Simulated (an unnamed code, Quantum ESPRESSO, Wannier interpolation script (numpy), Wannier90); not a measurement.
**Is AgCl topological?**

Aim: the topological invariants of the filled bands of AgCl with spin–orbit coupling.

Main program and level: unnamed code; PBE, plane waves, spinors with spin–orbit coupling.

The database entry behind the starting cell differs from later determinations by our own check (an axis about 1.4 % short against later determinations), so it need not match the best structure at ambient conditions.

### Step 1. Starting point

It takes space group Fm-3m (No. 225, cubic). Conventional cell: a = 5.470 Å, b = 5.470 Å, c = 5.470 Å, α = 90.00°, β = 90.00°, γ = 90.00°. Ag has 6 Cl at 2.73 Å nearest. Nearest to Cl lie 6 Ag at 2.73 Å. Farther neighbours and most contacts between anions are not listed.

The cell is taken from the Crystallography Open Database. 

### Step 2. SCF on spinors, the unnamed code

Spin–orbit coupling can change the order of the bands, so the run uses two-component states.

Contents of input.yaml:

```yaml
crystal:
  lattice:
    - [0.0, 2.735, 2.735]
    - [2.735, 0.0, 2.735]
    - [2.735, 2.735, 0.0]
  atoms:
    - { symbol: Ag, position: [0.0, 0.0, 0.0] }
    - { symbol: Cl, position: [0.5, 0.5, 0.5] }
kpoints:
  mp_grid: { grid: [7, 7, 7] }
  band_path:
    path:
      - [0.0, 0.0, 0.0]
      - [0.5, 0.0, 0.5]
      - [0.625, 0.25, 0.625]
      - [0.375, 0.375, 0.75]
      - [0.0, 0.0, 0.0]
      - [0.5, 0.5, 0.5]
    npoints: 15
scf:
  occupations: { method: fermi_dirac, width: 0.05 }
  n_extra_bands: 4
  max_iter: 120
hamiltonian:
  xc: pbe
  pseudopotentials: { kind: nc_fr }
magnetization:
  noncollinear: true
  spin_orbit: true
basis:
  ecutwfc: 890.0
output:
  write_bands: true
  eigenvalues: true
checkpoint:
  write: ck
```

Launch:

```sh
> dft run input.yaml --threads 2 --pin off --max-ram 6144MiB --backend cpu --events-out ev --progress --plain --runs-dir out
```

Numbers of over 12 decimals in the logs are rounded to 6 here.

The log of the run:

```text
Warning: basis.ecutwfc = 890 eV is below the records' recommended 1115.666836 eV, and the density's cutoff is lower with it unless basis.ecutrho_ratio is high enough to keep the records' density cutoff: compare with a run at a higher cutoff
scf.n_extra_bands = 4 over 26 filled bands (N_el = 26.0): the run solves 30 bands
Engine: dft, aarch64-unknown-linux-gnu
Pseudopotentials: kind: nc_fr
[...]
--- Band table (eV; the first three rows and the last of 20) ---
  k-point 0: bands = [... 22 lower, 6.4869, 6.4869, 6.4869, 6.4869, 9.7760, 9.7760, 19.5138, 19.5138]
  k-point 1: bands = [... 22 lower, 7.3237, 7.3237, 7.3538, 7.3538, 10.6939, 10.6939, 17.9875, 17.9875]
  k-point 2: bands = [... 22 lower, 8.2077, 8.2077, 8.2488, 8.2488, 12.1976, 12.1976, 16.2807, 16.2807]
  k-point 19: bands = [... 22 lower, 7.1463, 7.1463, 7.7955, 7.7955, 13.0790, 13.0790, 16.0143, 16.0143]
[key lines of the parts left out:]
SCF converged after 7 iterations
Magnetization: |M| = 0.0000 μB,  M = (+0.0000, +0.0000, +0.0000) μB
Free energy (F): -4664.790597 eV
Fermi energy:    9.381881 eV
```

Elapsed: 14 s, on 2 threads of Arm Neoverse V2, shared host; peak memory 0.49 GiB.

Read from the output:

| Property | Result |
| --- | --- |
| Fermi energy | 9.382 eV |
| gap, the smaller of mesh and path | 0.868 eV |

The run, held to time reversal, converged; its Fermi energy lies at 9.38 eV on this program's zero.

The cutoff lies under the one recommended for these potentials, to save time; total energies need not be converged at it.

### Step 3. Topological invariants

The run restarts from the converged density, follows the filled states over planes of the zone, and reads parities where the symmetry of the state allows it.

input.yaml, the sections that differ from step 2:

```yaml
kpoints:
  mp_grid: { grid: [7, 7, 7] }
checkpoint:
  read: ck
output:
  topological_invariants: true
# crystal, scf, hamiltonian, magnetization, basis: as in step 2
```

The log of the run:

```text
[...]
Crystal: 2 atoms, lattice volume = 40.917 Å³
Basis set: ecut = 890 eV, 2445 PW (Γ)
Bands: 30, of which v1, the nominal top of the filled ones, is band 26 counted from 1 (25 counted from 0)
Symmetry: 48 space group operations + 48 with time reversal
[...]
k-points: 20 of 343
[...]
Z2 = 0;(000), z4 = 0
  bands 26 and 27 are separated throughout the zone, as estimated from the states at the SCF's k-points
  smallest direct gap kept (no minimum is searched for): 3.0921 eV, known to 2.6e-3 eV, at k = (0.0462, 0.0967, 0.0462) in reciprocal vectors
  plane       ν
  k1 = 0      0
  k1 = 1/2    0
  k2 = 0      0
  k2 = 1/2    0
  k3 = 0      0
  k3 = 1/2    0
[key lines of the parts left out:]
Converged-ψ floor refinement (derivative, response, wavefunction or occupation consumer): ⟨swp⟩=5.7  Hψ=2682  notcnv=0
SCF converged after 3 iterations
Magnetization: |M| = 0.0000 μB,  M = (+0.0000, +0.0000, +0.0000) μB
Free energy (F): -4664.790597 eV
Fermi energy:    9.381887 eV
```

Run time: 44 s. Hardware: 2 threads; peak memory 0.58 GiB; 87 s of CPU time.

Planes of the zone:

```tsv
normal	place	result
b1	centre	ν = 0
b1	face	ν = 0
b2	centre	ν = 0
b2	face	ν = 0
b3	centre	ν = 0
b3	face	ν = 0
```

Odd-parity filled bands at the time-reversal-invariant points:

```tsv
k	odd bands
(0.0, 0.0, 0.0)	12
(0.0, 0.0, 0.5)	8
(0.0, 0.5, 0.0)	8
(0.0, 0.5, 0.5)	12
(0.5, 0.0, 0.0)	8
(0.5, 0.0, 0.5)	12
(0.5, 0.5, 0.0)	12
(0.5, 0.5, 0.5)	8
```

These indices vanish; phases protected by mirrors or rotations are not tested by them.

### Step 4. Outcome

```json
{
 "direct gap between filled and empty bands": "open",
 "Z₂ indices": "0;(000)",
 "Z₄ index from parities": "0"
}
```

What this shows: These indices vanish; phases protected by mirrors or rotations are not tested by them.

[Logs and program files are shortened in this print: banners, set-up blocks, solver, clock and traceback lines can be left out without a mark of their own.]

[Logs are printed without paths, hosts, clocks, repeated set-up lines and the standing remarks that a program may print on its own settings, such as how far it seeks lower states.]

[Hosts, paths, dates, database ids (printed as entryN), source tags and the programs' standing remarks are cut or masked in the printed files.]

[Where a cell is said to come from a database of computed structures, the database is the Materials Project.]

[Lattice constants of own cells that a recipe calls measured were typed without a cited source.]

[This study's Quantum ESPRESSO runs used version 7.5.]
